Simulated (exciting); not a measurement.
## Cd L₃-edge absorption of CdCl2, all-electron BSE

How far do the exchange and direct terms reshape the Cd L₃ edge of CdCl2?

Main program and level: exciting sodium; X-ray absorption, core-level Bethe-Salpeter equation, exchange and statically screened direct term, Tamm-Dancoff, all-electron LAPW+lo LDA.

### 1. The starting structure

Symmetry: P1, No. 1, triclinic system. The conventional cell has a = 4.112 Å, b = 4.115 Å, c = 5.167 Å, α = 89.75°, β = 89.58°, γ = 89.91°. Cd has 4 Cl at 2.49 to 2.50 Å nearest. Nearest to Cl lie 2 Cd at 2.49 to 2.50 Å. Cl has 2 Cd at 2.49 to 2.50 Å nearest. Farther neighbours and most contacts between anions are not listed.

Structure file:

```xyz
3
Lattice="4.1121 0.0000 0.0000 0.0066 4.1153 0.0000 0.0377 0.0223 5.1671" Properties=species:S:1:pos:R:3 pbc="T T T"
Cd    3.4716    0.6773    5.1301
Cl    3.4061    2.7390    3.7220
Cl    1.3697    0.6903    1.3757
```

Differences between curves are given as r.m.s. difference over r.m.s. height.

### 2. Ground state

The species files are the program's own, with muffin-tin radii set in the input.

input.xml

```
<input>
  <title>CdCl2</title>
  <structure speciespath="." autormt="false" epslat="1.0e-5">
    <crystal>
      <basevect>7.7707666939 0.0000000000 0.0000000000</basevect>
      <basevect>0.0123932799 7.7767950960 0.0000000000</basevect>
      <basevect>0.0713006814 0.0421911381 9.7643160563</basevect>
    </crystal>
    <species speciesfile="Cd.xml" rmt="2.261">
      <atom coord="0.8348783400 0.1591851100 0.9928455800"/>
    </species>
    <species speciesfile="Cl.xml" rmt="2.300">
      <atom coord="0.8206355200 0.6616645800 0.7203298400"/>
      <atom coord="0.3303781400 0.1662893200 0.2662426000"/>
    </species>
  </structure>
  <groundstate do="fromscratch" xctype="LDA_PW" ngridk="4 4 3" rgkmax="7" gmaxvr="14" nempty="8" swidth="0.001" maxscl="100" epsengy="1e-5"/>
</input>
```

Command:

```
> OMP_NUM_THREADS=1 mpirun -n 4 exciting
```

The program printed:

```text
EXCITING SODIUM started
********************************************************************************
* Ground-state run starting from atomic densities                              *
********************************************************************************
+ Starting initialization                                                      +
 Lattice vectors (cartesian) :
      7.7707666939      0.0000000000      0.0000000000
      0.0123932799      7.7767950960      0.0000000000
      0.0713006814      0.0421911381      9.7643160563
 Reciprocal lattice vectors (cartesian) :
      0.8085669735     -0.0012885510     -0.0058987245
      0.0000000000      0.8079401900     -0.0034910705
      0.0000000000      0.0000000000      0.6434844254
 Unit cell volume                           :     590.0738311449
 Brillouin zone volume                      :       0.4203714863
 Species :    1 (Cd)
     parameters loaded from                 :    Cd.xml
     name                                   :    cadmium
     nuclear charge                         :     -48.00000000
     electronic charge                      :      48.00000000
     atomic mass                            :  204912.71750000
     muffin-tin radius                      :       2.26100000
     # of radial points in muffin-tin       :     400
     atomic positions (lattice) :
       1 :   0.00000000  0.00000000  0.00000000
 Species :    2 (Cl)
     parameters loaded from                 :    Cl.xml
     name                                   :    chlorine
     nuclear charge                         :     -17.00000000
     electronic charge                      :      17.00000000
     atomic mass                            :   64626.31859000
     muffin-tin radius                      :       2.30000000
     # of radial points in muffin-tin       :     300
     atomic positions (lattice) :
       1 :   0.98575718  0.50247947  0.72748426
       2 :   0.49549980  0.00710421  0.27339702
 Total number of atoms per unit cell        :       3
 Spin treatment                             :    spin-unpolarised
 Number of Bravais lattice symmetries       :       2
 Number of crystal symmetries               :       1
 k-point grid                               :       4    4    3
 Total number of k-points                   :      48
 k-point set is reduced with crystal symmetries
 R^MT_min * |G+k|_max (rgkmax)              :       7.00000000
 Species with R^MT_min                      :       1 (Cd)
 Maximum |G+k| for APW functions            :       3.09597523
 Maximum |G| for potential and density      :      14.00000000
 G-vector grid sizes                        :      36    36    45
 Total number of G-vectors                  :   27371
 Maximum angular momentum used for
     APW functions                          :       8
     computing H and O matrix elements      :       8
     potential and density                  :       8
     inner part of muffin-tin               :       2
 Total nuclear charge                       :     -82.00000000
 Total electronic charge                    :      82.00000000
 Total core charge                          :      50.00000000
 Total valence charge                       :      32.00000000
 Number of empty states                     :       8
 Total number of valence states             :      25
 Maximum Hamiltonian size                   :     324
 Maximum number of plane-waves              :     304
 Total number of local-orbitals             :      20
 Exchange-correlation type                  :       3
     Perdew-Wang, Phys. Rev. B 45, 13244 (1992)
 Smearing scheme                            :    Gaussian
 Smearing width                             :       0.00100000
 Using multisecant Broyden potential mixing
+ Ending initialization                                                        +
********************************************************************************
* Groundstate module started                                                   *
********************************************************************************
 Output level for this task is set to normal
+ Self-consistent loop started                                                 +
 Density and potential initialised from atomic data
+ SCF iteration number :    1                                                  +
 Total energy                               :     -6505.53145982
 _______________________________________________________________
 Fermi energy                               :         0.00851073
 Kinetic energy                             :      6789.88360548
 Coulomb energy                             :    -13092.05354386
 Exchange energy                            :      -196.10926864
 Correlation energy                         :        -7.25225279
 DOS at Fermi energy (states/Ha/cell)       :         0.00000000
 Electron charges :
     core                                   :        50.00000000
     core leakage                           :         0.00153601
     valence                                :        32.00000000
     interstitial                           :         4.22844149
     charge in muffin-tin spheres :
                  atom     1    Cd          :        45.64300997
                  atom     2    Cl          :        16.06423158
                  atom     3    Cl          :        16.06431696
     total charge in muffin-tins            :        77.77155851
     total charge                           :        82.00000000
 Estimated fundamental gap                  :         0.12578831
        valence-band maximum at    1      0.0000  0.0000  0.0000
     conduction-band minimum at    1      0.0000  0.0000  0.0000
[... further iterations ...]
| Convergence targets achieved. Performing final SCF iteration                 +
 Total energy                               :     -6511.48997239
 _______________________________________________________________
 Fermi energy                               :         0.00544953
 Kinetic energy                             :      6784.48119146
 Coulomb energy                             :    -13092.64259320
 Exchange energy                            :      -196.07956325
 Correlation energy                         :        -7.24900740
 DOS at Fermi energy (states/Ha/cell)       :         0.00000000
 Electron charges :
     core                                   :        50.00000000
     core leakage                           :         0.00150609
     valence                                :        32.00000000
     interstitial                           :         4.41900853
     charge in muffin-tin spheres :
                  atom     1    Cd          :        45.82132615
                  atom     2    Cl          :        15.87987959
                  atom     3    Cl          :        15.87978573
     total charge in muffin-tins            :        77.58099147
     total charge                           :        82.00000000
 Estimated fundamental gap                  :         0.09732705
        valence-band maximum at    1      0.0000  0.0000  0.0000
     conduction-band minimum at    1      0.0000  0.0000  0.0000
+ Self-consistent loop stopped                                                 +
 STATE.OUT is written
********************************************************************************
* Groundstate module stopped                                                   *
********************************************************************************
 Total time spent (seconds)                 :        22.00
| EXCITING SODIUM stopped                                                      =
```

Run time: 24 s. Hardware: 4 MPI ranks of Intel Xeon 6975P-C (Granite Rapids), shared host.

The mesh shows a gap of 2.65 eV. Core levels (Dirac, from the valence top):

```
atom  level  energy (eV)
  Cd  2s1/2      -3925.2
  Cd  2p1/2      -3656.0
  Cd  2p3/2      -3463.8
  Cd  3s1/2       -726.5
  Cd  3p1/2       -618.5
  Cd  3p3/2       -584.1
  Cd  3d3/2       -392.2
  Cd  3d5/2       -385.2
  Cd  4s1/2       -100.1
```

### 3. A richer basis for the empty states

Each species file gets more local orbitals, built from u and its energy derivative at 0.15 Ha and u at 0.9 Ha.

input.xml is that of step 2.

SPECIES.xml, added lines

```
<lo l="L">  <!-- L = 0, 1, 2 -->
  <wf matchingOrder="0" trialEnergy="0.1500" searchE="false"/>
  <wf matchingOrder="1" trialEnergy="0.1500" searchE="false"/>
  <wf matchingOrder="0" trialEnergy="0.9000" searchE="false"/>
</lo>
```

Command:

```
> OMP_NUM_THREADS=1 mpirun -n 4 exciting
```

The program printed:

```text
EXCITING SODIUM started
********************************************************************************
* Ground-state run starting from atomic densities                              *
********************************************************************************
+ Starting initialization                                                      +
[... lattice and species ...]
 Spin treatment                             :    spin-unpolarised
 Number of Bravais lattice symmetries       :       2
[...]
valence-band maximum at    1      0.0000  0.0000  0.0000
     conduction-band minimum at    1      0.0000  0.0000  0.0000
+ Self-consistent loop stopped                                                 +
 STATE.OUT is written
********************************************************************************
* Groundstate module stopped                                                   *
********************************************************************************
 Total time spent (seconds)                 :        22.28
| EXCITING SODIUM stopped                                                      =
[key lines of the parts left out:]
Total energy                               :     -6511.49147236
Fermi energy                               :         0.00596421
```

The job ended after 24 s (4 MPI ranks).

Against the first ground state the total energy moves by -14 meV an atom and the gap by -0.02 eV.

(Part 1 of 3 ends here.)

[Banner, clock and machine lines of the logs are left out without a mark of their own.]

[Logs are printed without paths, hosts, clocks, repeated set-up lines and the standing remarks that a program may print on its own settings, such as how far it seeks lower states.]

[Hosts, paths, dates, database ids (printed as entryN), source tags and the programs' standing remarks are cut or masked in the printed files.]
